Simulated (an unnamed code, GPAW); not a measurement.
# MgCl2 (model structure) sheet: optical absorption

Aim: how much light one layer of MgCl2 (model structure) absorbs, and at which energies. The structure is a model built here, which may or may not match a known phase. The cell is first relaxed with the unnamed code.

Calculated with GPAW 26.7.0; DFT, PBE, plane-wave PAW (GPAW data sets), scalar-relativistic, RPA, optical limit.

### 1. Starting point

The cell holds 3 atoms: 2 Cl and 1 Mg. Cell: a = 3.828 Å, b = 3.828 Å, c = 29.503 Å, α = 90.0°, β = 90.0°, γ = 60.2°. All Cd replaced by Mg in a single layer of CdCl2. Vacuum lies along c. The height across the vacuum is the one that the program set for its solve, not the one typed.

### 2. Relaxation

The structure was built or cut out here, so it is relaxed before any spectrum is computed.

This step: DFT, PBE, plane-wave PAW, default files, scalar-relativistic, relaxation (unnamed code).

input.yaml reads:

```yaml
crystal:
  lattice:
    - [3.82796419, 0.0, 0.0]
    - [1.9011766, 3.32215699, 0.0]
    - [0.0, 0.0, 18.87396684]
  atoms:
    - { symbol: Cl, position: [-5.0e-09, 5.0e-09, 0.57554503] }
    - { symbol: Cl, position: [0.334341825, 0.330986035, 0.42445497] }
    - { symbol: Mg, position: [0.66717091, 0.66549302, 0.5] }
  periodic: [true, true, false]
kpoints:
  mp_grid: { grid: [7, 7, 1] }
scf:
  occupations: { method: fermi_dirac, width: 0.05 }
hamiltonian:
  xc: pbe
output:
  forces: true
  stress: true
relax:
  f_tol: 0.02
  max_steps: 50
  cell: {}
```

On the command line:

```sh
dft run input.yaml --threads 1 --pin off --max-ram 4096MiB --backend cpu --events-out ev --progress --plain --runs-dir out
```

Numbers of over 12 decimals in the logs are rounded to 6 here.

What it wrote:

```text
Warning: crystal.periodic: the lattice vector that does not repeat stood 0.000° off the slab's normal, 18.874 Å along it as the deck builds it. The run solves the slab on a vector along the normal, 29.503 Å long, with every atom where it was (on the deck's vector they left 16.02 Å outside them, and the widest stretch free of ions among them is 1.43 Å). A fractional position that the run reports is one of the run's ce [...]
crystal.periodic: the lattice vector that does not repeat stood 0.000° off the slab's normal, 18.874 Å along it as the deck builds it. The run solves the slab on a vector along the normal, 29.503 Å long, with every atom where it was (on the deck's vector they left 16.02 Å outside them, and the widest stretch free of ions among them is 1.43 Å). A fractional position that the run reports is one of the run's cell, which [...]
Engine: dft, aarch64-unknown-linux-gnu
Pseudopotentials: kind: paw
Pseudopotential: Cl, paw, valence charge 7, recommended cutoff 420 eV (normal), Cl.paw
Pseudopotential: Mg, paw, valence charge 10, recommended cutoff 420 eV (normal), Mg.paw
Functional definition: PBE
  parameter kappa = 0.804
  parameter beta = 0.066725
  exchange = pbe_x(kappa = kappa, mu = beta*pi^2/3)
  correlation = pbe_c(beta = beta)
Crystal: 3 atoms, lattice volume = 375.197 Å³
Basis set: ecut = 420 eV, 7319 PW (Γ), exchange–correlation on 54×54×400 points (8 copies of the dense FFT grid, shifted against one another)
Bands: 16, of which v1, the nominal top of the filled ones, is band 12 counted from 1 (11 counted from 0)
Symmetry: 2 space group operations
Space group: P-1 (ITA 2), of the structure as read, at distance tolerance 7.2e-5 Å
k-points: 25 of 49
Non-local potential: Cl, projectors of the file, l = 0: 2, l = 1: 2, l = 2: 2
Non-local potential: Mg, projectors of the file, l = 0: 3, l = 1: 2, l = 2: 1
PAW form: soft (Blöchl's): semilocal exchange-correlation on the pseudo side does not see the compensation charge
PAW one-centre angular grid: Cl, 110 points (default); XC on 64 Gauss nodes
PAW one-centre angular grid: Mg, 110 points (default); XC on 64 Gauss nodes
Initial density: superposition of atomic densities (neutral atoms: chi_scale 0, normalization atom), corrected by the library's trained network
Initial wavefunctions: pseudopotential atomic-orbital guess
Functional: x = pbe(κ = 0.804, μ = 0.219515), c = pbe(β = 0.066725)
SCF iter   1: F=—  HF=-4088.277251 eV  |F-HF|=—  |Δ(HF+E_count)|=         —  Δρ=3.26e-4  dr2=1.12e-3  ethr=1.77e-3  ⟨swp⟩=12.1  Hψ=3513  notcnv=0
preconditioner: auto → none  [insulator: Δε(μ)=5.369 eV  Ē_g=12.092 eV  σ=0.050 eV  W_gap=1.00  n_scr=16 (ndim 8)  ℏωp=7.7 eV  f_vac=0.780  D(μ)=0.00/eV (n_scr^D=0)  ε∞_Penn≈1.4]
SCF iter   2: F=—  HF=-4088.279044 eV  |F-HF|=—  |Δ(HF+E_count)|=   1.79e-3  Δρ=3.52e-4  dr2=1.38e-3  ethr=4.65e-6  ⟨swp⟩=4.0  Hψ=1256  notcnv=0
SCF iter   3: F=—  HF=-4088.278716 eV  |F-HF|=—  |Δ(HF+E_count)|=   3.29e-4  Δρ=1.30e-4  dr2=1.35e-4  ethr=4.65e-6  ⟨swp⟩=2.0  Hψ=529  notcnv=0
SCF iter   4: F=—  HF=-4088.278784 eV  |F-HF|=—  |Δ(HF+E_count)|=   6.80e-5  Δρ=4.89e-5  dr2=3.18e-5  ethr=5.64e-7  ⟨swp⟩=3.0  Hψ=784  notcnv=0
SCF iter   5: F=—  HF=-4088.278771 eV  |F-HF|=—  |Δ(HF+E_count)|=   1.28e-5  Δρ=1.95e-5  dr2=6.16e-6  ethr=1.33e-7  ⟨swp⟩=2.4  Hψ=554  notcnv=0
SCF iter   6: F=—  HF=-4088.278770 eV  |F-HF|=—  |Δ(HF+E_count)|=   1.03e-6  Δρ=8.31e-6  dr2=9.04e-7  ethr=2.57e-8  ⟨swp⟩=2.2  Hψ=526  notcnv=0
SCF iter   7: F=-4088.278770 eV  HF=-4088.278770 eV  |F-HF|=6.76e-8  |Δ(HF+E_count)|=   2.42e-7  Δρ=2.45e-6  dr2=8.44e-8  ethr=4.17e-10  ⟨swp⟩=4.9  Hψ=1888  notcnv=0
SCF 1 converged in 7 iterations: F = -4088.278770 eV  dr2 = 8.44e-8
  greatest PAW one-centre occupation: 1.000 electrons in one spin orbital (limit 2), on the Mg atom at site 2 (counted from 0), in its partial waves of l = 0
relax step   1: F+E_penalty+E_count = -4088.27876961 eV  Δ(F+E_penalty+E_count) = +0.000e0 eV  max|allowed force component| = 6.038e-1 eV/Å  Δτ_max = 0.0000 Å  P = -2.677 N/m  Ω = 375.197 Å³  fix = [c, alpha, beta]  reactions: c +0.000 N/m; alpha +0.000, beta +0.000 N/m/rad  (7 SCF iters, dr2 threshold 1.00e-7 eV, accepted)
Crystal: 3 atoms, lattice volume = 367.677 Å³
Basis set: ecut = 420 eV, 7219 PW (Γ), exchange–correlation on 54×54×400 points (8 copies of the dense FFT grid, shifted against one another)
Initial density: handed on by an earlier stage of this run
Initial wavefunctions: those handed on with the density
iter 1 solved again at ethr=2.91e-4 eV; its pass at ethr=3.10e-3 eV (dr2=6.98e-2 eV) is discarded
SCF iter   1: F=—  HF=-4088.378274 eV  |F-HF|=—  |Δ(HF+E_count)|=         —  Δρ=2.95e-3  dr2=7.17e-2  ethr=2.91e-4  ⟨swp⟩=2.1  Hψ=3604  notcnv=0
preconditioner: auto → none  [insulator: Δε(μ)=5.644 eV  Ē_g=12.553 eV  σ=0.050 eV  W_gap=1.00  n_scr=16 (ndim 8)  ℏωp=7.7 eV  f_vac=0.790  D(μ)=0.00/eV (n_scr^D=0)  ε∞_Penn≈1.4]
SCF iter   2: F=—  HF=-4088.358252 eV  |F-HF|=—  |Δ(HF+E_count)|=   2.00e-2  Δρ=1.49e-3  dr2=8.97e-3  ethr=2.91e-4  ⟨swp⟩=3.3  Hψ=797  notcnv=0
SCF iter   3: F=—  HF=-4088.355799 eV  |F-HF|=—  |Δ(HF+E_count)|=   2.45e-3  Δρ=6.42e-4  dr2=8.10e-4  ethr=3.74e-5  ⟨swp⟩=2.3  Hψ=614  notcnv=0
SCF iter   4: F=—  HF=-4088.355709 eV  |F-HF|=—  |Δ(HF+E_count)|=   9.00e-5  Δρ=1.21e-4  dr2=2.33e-5  ethr=3.37e-6  ⟨swp⟩=2.0  Hψ=631  notcnv=0
SCF iter   5: F=—  HF=-4088.355708 eV  |F-HF|=—  |Δ(HF+E_count)|=   6.88e-7  Δρ=2.11e-5  dr2=1.76e-6  ethr=9.72e-8  ⟨swp⟩=3.0  Hψ=754  notcnv=0
SCF iter   6: F=-4088.355708 eV  HF=-4088.355708 eV  |F-HF|=2.44e-8  |Δ(HF+E_count)|=   2.36e-7  Δρ=6.44e-6  dr2=9.50e-8  ethr=1.25e-9  ⟨swp⟩=6.8  Hψ=1772  notcnv=0
SCF 2 converged in 6 iterations: F = -4088.355708 eV  dr2 = 9.50e-8
relax step   2: F+E_penalty+E_count = -4088.35570812 eV  Δ(F+E_penalty+E_count) = -7.694e-2 eV  max|allowed force component| = 3.244e-1 eV/Å  Δτ_max = 0.1487 Å  P = -0.737 N/m  Ω = 367.677 Å³  energy of the carried Pulay correction = +2.130e-5 eV  fix = [c, alpha, beta]  reactions: c +0.000 N/m; alpha -0.000, beta +0.000 N/m/rad  (6 SCF iters, dr2 threshold 3.00e-7 eV, accepted)
Crystal: 3 atoms, lattice volume = 360.044 Å³
Basis set: ecut = 420 eV, 7079 PW (Γ), exchange–correlation on 54×54×400 points (8 copies of the dense FFT grid, shifted against one another)
iter 1 solved again at ethr=2.93e-5 eV; its pass at ethr=3.10e-3 eV (dr2=7.04e-3 eV) is discarded
SCF iter   1: F=—  HF=-4088.392919 eV  |F-HF|=—  |Δ(HF+E_count)|=         —  Δρ=1.18e-3  dr2=7.10e-3  ethr=2.93e-5  ⟨swp⟩=2.1  Hψ=3526  notcnv=0
preconditioner: auto → none  [insulator: Δε(μ)=5.780 eV  Ē_g=12.489 eV  σ=0.050 eV  W_gap=1.00  n_scr=16 (ndim 8)  ℏωp=7.8 eV  f_vac=0.785  D(μ)=0.00/eV (n_scr^D=0)  ε∞_Penn≈1.4]
SCF iter   2: F=—  HF=-4088.391164 eV  |F-HF|=—  |Δ(HF+E_count)|=   1.76e-3  Δρ=5.97e-4  dr2=1.08e-3  ethr=2.93e-5  ⟨swp⟩=2.0  Hψ=633  notcnv=0
SCF iter   3: F=—  HF=-4088.390927 eV  |F-HF|=—  |Δ(HF+E_count)|=   2.36e-4  Δρ=2.53e-4  dr2=1.74e-4  ethr=4.51e-6  ⟨swp⟩=2.7  Hψ=660  notcnv=0
SCF iter   4: F=—  HF=-4088.390916 eV  |F-HF|=—  |Δ(HF+E_count)|=   1.10e-5  Δρ=9.72e-5  dr2=2.38e-5  ethr=7.26e-7  ⟨swp⟩=2.5  Hψ=616  notcnv=0
SCF iter   5: F=—  HF=-4088.390916 eV  |F-HF|=—  |Δ(HF+E_count)|=   4.73e-7  Δρ=2.12e-5  dr2=1.13e-6  ethr=9.91e-8  ⟨swp⟩=2.9  Hψ=679  notcnv=0
SCF iter   6: F=-4088.390916 eV  HF=-4088.390916 eV  |F-HF|=1.01e-9  |Δ(HF+E_count)|=   1.09e-7  Δρ=2.12e-6  dr2=1.63e-8  ethr=1.25e-9  ⟨swp⟩=6.3  Hψ=1738  notcnv=0
SCF 3 converged in 6 iterations: F = -4088.390916 eV  dr2 = 1.63e-8
relax step   3: F+E_penalty+E_count = -4088.39091611 eV  Δ(F+E_penalty+E_count) = -3.521e-2 eV  max|allowed force component| = 2.236e-2 eV/Å  Δτ_max = 0.0628 Å  P = -0.908 N/m  Ω = 360.044 Å³  energy of the carried Pulay correction = +4.337e-5 eV  fix = [c, alpha, beta]  reactions: c +0.000 N/m; alpha -0.000, beta +0.000 N/m/rad  (6 SCF iters, dr2 threshold 3.00e-7 eV, accepted)
[...]
relax step   4: F+E_penalty+E_count = -4088.40564212 eV  Δ(F+E_penalty+E_count) = -1.473e-2 eV  max|allowed force component| = 1.649e-2 eV/Å  Δτ_max = 0.0278 Å  P = -0.297 N/m  Ω = 348.831 Å³  energy of the carried Pulay correction = +7.663e-5 eV  fix = [c, alpha, beta]  reactions: c -0.000 N/m; alpha -0.000, beta +0.000 N/m/rad  (5 SCF iters, dr2 threshold 3.00e-7 eV, accepted)
[...]
relax step   5: F+E_penalty+E_count = -4088.40680550 eV  Δ(F+E_penalty+E_count) = -1.163e-3 eV  max|allowed force component| = 1.309e-3 eV/Å  Δτ_max = 0.0044 Å  P = -0.034 N/m  Ω = 345.348 Å³  energy of the carried Pulay correction = +8.718e-5 eV  fix = [c, alpha, beta]  reactions: c +0.000 N/m; alpha -0.000, beta +0.000 N/m/rad  (5 SCF iters, dr2 threshold 1.43e-7 eV, accepted)
Basis set: ecut = 420 eV, 6759 PW (Γ), exchange–correlation on 50×50×400 points (8 copies of the dense FFT grid, shifted against one another)
Initial wavefunctions: pseudopotential atomic-orbital guess (no wavefunctions were taken with the density)
iter 1 solved again at ethr=3.34e-6 eV; its pass at ethr=3.10e-3 eV (dr2=8.01e-4 eV) is discarded
SCF iter   1: F=—  HF=-4088.406716 eV  |F-HF|=—  |Δ(HF+E_count)|=         —  Δρ=9.35e-6  dr2=4.24e-8  ethr=3.34e-6  ⟨swp⟩=4.0  Hψ=4997  notcnv=0
eigensolver tolerance schedule: the retry pair's looser diagonalisation over-reported the residual by 18915.58 of it (diagonalisation noise at an unbounded share of the residual, at the tolerance the schedule requests for it); recorded, not acted on — ethr = c·dr2/N_el stays at c = 1.0e-1
preconditioner: auto → none  [insulator: Δε(μ)=5.974 eV  Ē_g=12.599 eV  σ=0.050 eV  W_gap=1.00  n_scr=16 (ndim 8)  ℏωp=8.0 eV  f_vac=0.783  D(μ)=0.00/eV (n_scr^D=0)  ε∞_Penn≈1.4]
SCF iter   2: F=—  HF=-4088.406716 eV  |F-HF|=—  |Δ(HF+E_count)|=   9.16e-7  Δρ=5.01e-6  dr2=1.20e-8  ethr=1.77e-10  ⟨swp⟩=5.3  Hψ=1375  notcnv=0
SCF iter   3: F=—  HF=-4088.406716 eV  |F-HF|=—  |Δ(HF+E_count)|=   5.38e-8  Δρ=1.37e-6  dr2=1.19e-8  ethr=5.00e-11  ⟨swp⟩=2.3  Hψ=708  notcnv=0
SCF iter   4: F=—  HF=-4088.406716 eV  |F-HF|=—  |Δ(HF+E_count)|=   3.79e-9  Δρ=4.54e-7  dr2=2.38e-10  ethr=4.98e-11  ⟨swp⟩=2.9  Hψ=658  notcnv=0
SCF iter   5: F=—  HF=-4088.406716 eV  |F-HF|=—  |Δ(HF+E_count)|=  1.24e-10  Δρ=2.22e-7  dr2=6.66e-11  ethr=1.00e-12  ⟨swp⟩=2.6  Hψ=713  notcnv=0
SCF iter   6: F=-4088.406716 eV  HF=-4088.406716 eV  |F-HF|=1.82e-12  |Δ(HF+E_count)|=  1.16e-10  Δρ=3.79e-8  dr2=2.12e-12  ethr=1.00e-12  ⟨swp⟩=7.0  Hψ=2429  notcnv=0
SCF 6 converged in 6 iterations: F = -4088.406716 eV  dr2 = 2.12e-12
relax step   6: F+E_penalty+E_count = -4088.40671649 eV  Δ(F+E_penalty+E_count) = +8.901e-5 eV  max|allowed force component| = 1.244e-3 eV/Å  Δτ_max = 0.0000 Å  P = -0.034 N/m  Ω = 345.348 Å³  fix = [c, alpha, beta]  reactions: c +0.000 N/m; alpha -0.000, beta +0.000 N/m/rad  stress off target by 3.69e-2 N/m on what of the cell is left free  SCF on the basis re-selected at this cell (its energy is not comparable with the rows above)  (6 SCF iters)
basis re-selected at this cell: Δ(F+E_penalty+E_count) = +8.901e-5 eV, ΔP = +0.000 N/m vs the last step (what re-selecting the basis moved, of the pressure what is left beyond the Pulay correction that the steps carried, after the strain that the cell walked since its last selection, with what the two solves' SCF thresholds leave and, on support functions, any second-order correction that the steps lacked; it is no measure of the basis error at this ecutwfc). The dense FFT grid was sized anew with the basis: this SCF ran on 25×25×200 points, the steps before it on 27×27×200, so part of this shift can come from that change (see relax.cell in the input reference). [rest of the remark cut]
SCF converged after 6 iterations
Free energy (F): -4088.406716 eV
Harris-Foulkes:  -4088.406716 eV  (|F-HF|=1.82e-12)
Internal energy: -4088.406716 eV  (E = F + TS)
E sigma→0 (E₀):  -4088.406716 eV
Fermi energy:    -5.256870 eV
--- Per-component energies (eV) ---
  E_band       = -651.276328
  E_kinetic    = 399.484511
  E_local      = -28995.036788  (includes V_loc(G=0)·N_el)
  E_nonlocal   = 152.030369
  E_hartree    = 14048.729081
  E_xc         = -244.077988
  E_vxc        = -282.535047  (∫ρ·V_xc dr)
  E_paw        = -1611.467474  (= ΣΔE_a)
  E_vpaw       = -22.677754  (= ΣTr[D̂ρ^β])
  E_aug_tail   = 0.000179  (compensation charges beyond the density's cutoff)
  E_ewald      = 12161.931394
  E_smearing   = -0.000000  (= −TS)
  E_closure    = 0.000000  (closes the sum)
  Σ components = -4088.406716   (vs F -4088.406716, Δ=0.00e0)
--- Forces (eV/Å), atoms counted from 1 ---
  atom   1  Cl     0.00055968     0.00032883    -0.00124364
  atom   2  Cl    -0.00055968    -0.00032883     0.00124364
  atom   3  Mg     0.00000000     0.00000000     0.00000000
  max |Σ_I F_I| component: 0.00e0 eV/Å
--- 2D stress c σ (N/m, compression-positive) ---
       -0.032859       0.002922       0.000000
        0.002922      -0.034734       0.000000
        0.000000       0.000000      -0.000000
  P = ½ c Tr σ = -0.0338 N/m
--- Relaxed structure (5 steps of the walk, 5 accepted, 1 SCFs on fresh bases) ---
  F+E_penalty+E_count = -4088.40671649 eV   max|allowed force component| = 1.244e-3 eV/Å   (the final SCF, on the basis selected at the relaxed cell)
  cell:  # Å, volume = 345.3481 Å³
    - [3.676320, 0.0067291, 0]
    - [1.831702, 3.187349, 0]
    - [0, 0, 29.503338]
  atoms:
    - { symbol: Cl, position: [0.00047101, -0.00120909, 0.366373] }
    - { symbol: Cl, position: [0.333871, 0.332195, 0.273350] }
    - { symbol: Mg, position: [0.667171, 0.66549302, 0.319862] }
```

The job ended after 46 s (1 thread of Arm Neoverse V1, shared host; peak memory 0.57 GiB).

With the open boundary the program solves in a cell lengthened to 29.5 Å along the normal; volumes below are of that cell.

Relaxation path:

```
step  energy less that of the first step (eV)  largest force component (eV/Å)  volume (Å³)
   1                                   0.0000                          0.6038       375.20
   2                                  -0.0769                          0.3244       367.68
   3                                  -0.1121                          0.0224       360.04
   4                                  -0.1269                          0.0165       348.83
   5                                  -0.1280                          0.0013       345.35
  6*                                  -0.1279                          0.0012       345.35
```

Relaxation steps marked * repeat the geometry before them on a plane-wave basis chosen anew for their cell, so energy and pressure can jump there.

Forces are held to the 2 operations that the run works with; a distortion that breaks them can't arise in this run.

```
cell as run  before  after  change
      a (Å)   3.828  3.676  -4.0 %
      b (Å)   3.828  3.676  -4.0 %
      γ (°)   60.22  60.01  -0.3 %
```

The atoms that moved most (Å, along periodic axes as changes of fractional coordinates times the final cell, across vacuum about the mean position):

| atom | dx | dy | dz | length |
| --- | --- | --- | --- | --- |
| Cl2 | 0.000 | 0.004 | 0.054 | 0.054 |
| Cl1 | 0.000 | -0.004 | -0.054 | 0.054 |

Final coordinates:

```xyz
3
Lattice="3.6763 0.0067 0.0000 1.8317 3.1873 0.0000 0.0000 0.0000 29.5033" Properties=species:S:1:pos:R:3
Cl   -0.0005   -0.0039   10.8092
Cl    1.8359    1.0611    8.0647
Mg    3.6717    2.1256    9.4370
```

The relaxation ends with a largest force component of 0.0012 eV/Å.

[end of part 1 of 2]

[Machine, clock and banner lines and Python warnings are left out of the logs.]

[Logs are printed without paths, hosts, clocks, repeated set-up lines and the standing remarks that a program may print on its own settings, such as how far it seeks lower states.]

[Hosts, paths, dates, database ids (printed as entryN), source tags and the programs' standing remarks are cut or masked in the printed files.]
